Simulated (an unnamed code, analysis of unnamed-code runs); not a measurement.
# The self-interstitial Sc_i (4-fold void) in KSc2F7 (Cmmm) at charge +3, part 2 of 2

One charge state (+3) of a self-interstitial in KSc2F7 (Cmmm), run in a cell of 40 host atoms with 1 Sc put in.

unnamed code; plane-wave PAW DFT, PBEsol; relaxation and single points of a defect supercell at fixed charge in a uniform background.

So far: The starting structure; Geometry, PBEsol.

**3. Single point on the relaxed structure**

Level of this step: plane-wave PAW DFT, PBEsol; single point of a charged defect supercell on the structure relaxed with PBEsol (unnamed code).

This run also reports how far each state near the gap is spread.

The input, qp3.point/input.yaml:

```yaml
crystal:
  checkpoint: "../qp3.relax_smeared.run"
  host: checkpoint
total_charge: 3
basis:
  ecutwfc: 420
  xc_grid: 2
hamiltonian:
  xc: pbesol
kpoints:
  mp_grid: { grid: [1, 1, 1] }
scf:
  occupations: { method: fermi_dirac, width: 0.01 }
  max_iter: 80
output:
  forces: true
  eigenvalues: true
  charged_corrections:
    epsilon: [2.5, 2.4, 2.39]
    static_epsilon: [12.71, 9.41, 8.52]
    defect_position: [0.277066, 0.632342, 0.678662]
  eigenstates: { localisation: true }
  populations: true
checkpoint:
  read: "../qp3.relax_smeared.run"
  write: "../qp3.point.run"
  compress: false
  write_wavefunctions: false
  write_every: 100000
```

Command:

```
$ dft run input.yaml --threads 4 --pin off --max-ram 7536MiB --backend cpu --events-out ev --progress --plain --runs-dir out
```

Numbers of over 12 decimals in the logs are rounded to 6 here.

Log:

```text
[...]
crystal.checkpoint: the structure is that of <dir>, a `relax` run, at its step 12: its result, under pbesol at a charge of 3 e; 41 atoms read, 0 with a starting moment; crystal.structure_sha256 for this input is
[...]
Crystal: 41 atoms, lattice volume = 555.794 Å³
Basis set: ecut = 420 eV, 10867 PW (Γ), exchange–correlation on 160×108×180 points (8 copies of the dense FFT grid, shifted against one another)
Bands: 205, of which v1, the nominal top of the filled ones, is band 164 counted from 1 (163 counted from 0)
Symmetry: 1 space group operations
[...]
k-points: 1
[...]
Stability of the state it starts from, as read at its close in the unpolarized treatment: not read negative (Ritz values of 1 − χ₀K, real part plus size of imaginary part, from 1.1 to 1.8, by its mixing steps under no symmetry)
[...]
SCF iter   1: F=—  HF=-47575.118071 eV  |F-HF|=—  |Δ(HF+E_count)|=         —  Δρ=2.36e-6  dr2=2.75e-8  ethr=2.65e-11  ⟨swp⟩=5.0  Hψ=513  notcnv=0
[...]
SCF iter   2: F=-47575.118071 eV  HF=-47575.118071 eV  |F-HF|=1.74e-8  |Δ(HF+E_count)|=   1.75e-8  Δρ=1.07e-6  dr2=9.34e-9  ethr=8.38e-12  ⟨swp⟩=3.0  Hψ=467  notcnv=0
SCF 1 converged in 2 iterations: F = -47575.118071 eV  dr2 = 9.34e-9
[...]
SCF converged after 2 iterations
Free energy (F): -47575.118071 eV
[...]
Internal energy: -47575.118071 eV  (E = F + TS)
E sigma→0 (E₀):  -47575.118071 eV
Fermi energy:    5.526376 eV
[...]
--- Forces (eV/Å), atoms counted from 1 ---
  atom   1  K      0.00088596     0.00053075     0.00001400
  atom   2  K     -0.00083011     0.00225792     0.00001775
  [... 9 atoms left out ...]
  atom  12  Sc     0.00009932    -0.00059681     0.00101475
  [... 1 atom left out ...]
  atom  14  F     -0.00051490     0.00122982    -0.00012656
  [... 3 atoms left out ...]
  atom  18  F     -0.00044570    -0.00156527    -0.00014797
  [... 3 atoms left out ...]
  atom  22  F     -0.00083103    -0.00011137     0.00062660
  atom  23  F     -0.00063444     0.00075275    -0.00131703
  [... 6 atoms left out ...]
  atom  30  F     -0.00066755    -0.00075854     0.00133510
  atom  31  F     -0.00055638    -0.00065699    -0.00137988
  [... 5 atoms left out ...]
  atom  37  F     -0.00011695    -0.00062224     0.00184770
  [... 2 atoms left out ...]
  atom  40  F      0.00002917    -0.00018853    -0.00221157
  atom  41  Sc     0.00085801     0.00083777     0.00104819
  max |Σ_I F_I| component: 3.92e-5 eV/Å
[...]
F Makov-Payne    = n/a  (the rows are of the electrons' constant alone; dft place-levels tells what screens the charge)
[...]
--- Band table (eV) ---
[...]
--- Löwdin populations: 41 sites ---
  site symbol       q [e]
     0      K      8.1266
     1      K      8.1313
  [... 9 atoms left out ...]
    11     Sc      9.5596
  [... 1 atom left out ...]
    13      F      7.4355
  [... 3 atoms left out ...]
    17      F      7.4355
  [... 3 atoms left out ...]
    21      F      7.4689
    22      F      7.4689
  [... 6 atoms left out ...]
    29      F      7.4689
    30      F      7.4689
  [... 5 atoms left out ...]
    36      F      7.4366
  [... 2 atoms left out ...]
    39      F      7.4367
    40     Sc      9.5732
  spilling = 0.002410 (of n_electrons = 328.000000)
```

Run time: 1.7 s. Hardware: 4 threads of Intel Xeon Platinum 8488C (Sapphire Rapids), shared host; peak memory 0.92 GiB; 5.3 s of CPU time.

States next to the filling edge at the first k-point, on the run's own zero (eigenstates.tsv). The participation number counts the atoms that a state is spread over, of 41; bands count from 0.

| spin | band | energy (eV) | occupation | participation | largest share on | share |
| --- | --- | --- | --- | --- | --- | --- |
| both | 158 | 2.424 | 2.00 | 14.4 | F40 | 0.14 |
| both | 159 | 2.428 | 2.00 | 13.9 | F32 | 0.09 |
| both | 160 | 2.489 | 2.00 | 13.0 | F38 | 0.16 |
| both | 161 | 2.499 | 2.00 | 11.0 | F39 | 0.18 |
| both | 162 | 2.523 | 2.00 | 15.7 | F21 | 0.10 |
| both | 163 | 2.555 | 2.00 | 12.9 | F20 | 0.14 |
| both | 164 | 8.497 | 0.00 | 1.9 | Sc41 | 0.73 |
| both | 165 | 8.876 | 0.00 | 10.2 | Sc9 | 0.16 |
| both | 166 | 8.883 | 0.00 | 7.7 | Sc5 | 0.19 |
| both | 167 | 9.028 | 0.00 | 8.6 | Sc9 | 0.17 |
| both | 168 | 9.161 | 0.00 | 7.1 | Sc6 | 0.19 |

Under PBEsol at the zone centre alone, the highest filled state is spread over 13 of 41 atoms, and the lowest empty one, 5.94 eV above it, is spread over 2 of 41 atoms.

Löwdin populations of the atoms near the centre, and their excess over far atoms of the same element, which can also hold differences between inequivalent host sites (the log counts sites from 0):

```csv
atom,distance from the centre (Å),electrons,excess
Sc41,0.59,9.573,0.055
F22,1.52,7.469,0.011
F37,1.98,7.437,-0.021
F18,2.05,7.435,-0.022
F23,2.07,7.469,0.011
F30,2.19,7.469,0.011
F40,2.51,7.437,-0.021
F31,2.60,7.469,0.011
```

**4. Outcome**

| Property | Result |
| --- | --- |
| charge | +3 |
| total moment | none, the run has no spin polarisation |
| energy gained in the first finished relaxation of this state as set up | 10.12 eV, from the start as set up |
| largest displacement from the places given at the start | 1.05 Å |
| neighbours of Sc41 | F 2.09, F 2.09, F 2.09, F 2.09, F 2.11, F 2.11 Å |
| highest filled state at the first k-point | spread over 13 of 41 atoms |
| lowest empty state at the first k-point | 5.94 eV above it, spread over 2 of 41 atoms |

What this shows: At charge +3 the cell relaxes by 10.12 eV from its start (a figure that depends in part on that start) in its first finished relaxation; after the last one (PBEsol) atoms stand up to 1.05 Å from the places given at the start; at the first k-point the highest filled state is spread over 13 of 41 atoms and the lowest empty one lies 5.94 eV above it. The energy fell by 10.119 eV from the randomly displaced start; against the sites as typed, K4 ends farthest off, by 1.05 Å, once the mean shift is taken out. Atoms in the farther half of the cell moved by 0.11 Å (median): the host may distort by itself, the coarse k-points may move its atoms, or the cell is too small for the defect's strain, so these moves and energies may not be those of an isolated defect. What this leaves open: sampling at the zone centre alone can move energies of charged and open-shell states by tenths of an eV or more in cells of this size; the images are only 7.7 Å apart; PBEsol makes the gap too small and tends to spread out bound carriers.

[Logs are printed without paths, hosts, clocks, repeated set-up lines and the standing remarks that a program may print on its own settings, such as how far it seeks lower states.]

[Hosts, paths, dates, database ids (printed as entryN), source tags and the programs' standing remarks are cut or masked in the printed files.]

[A defect's name tells the site on which it was built; relaxed atoms can leave that site.]

[For some hosts the program warned that the k-mesh of the response run may be too coarse for force constants and the static dielectric constant; such warnings are not shown here.]
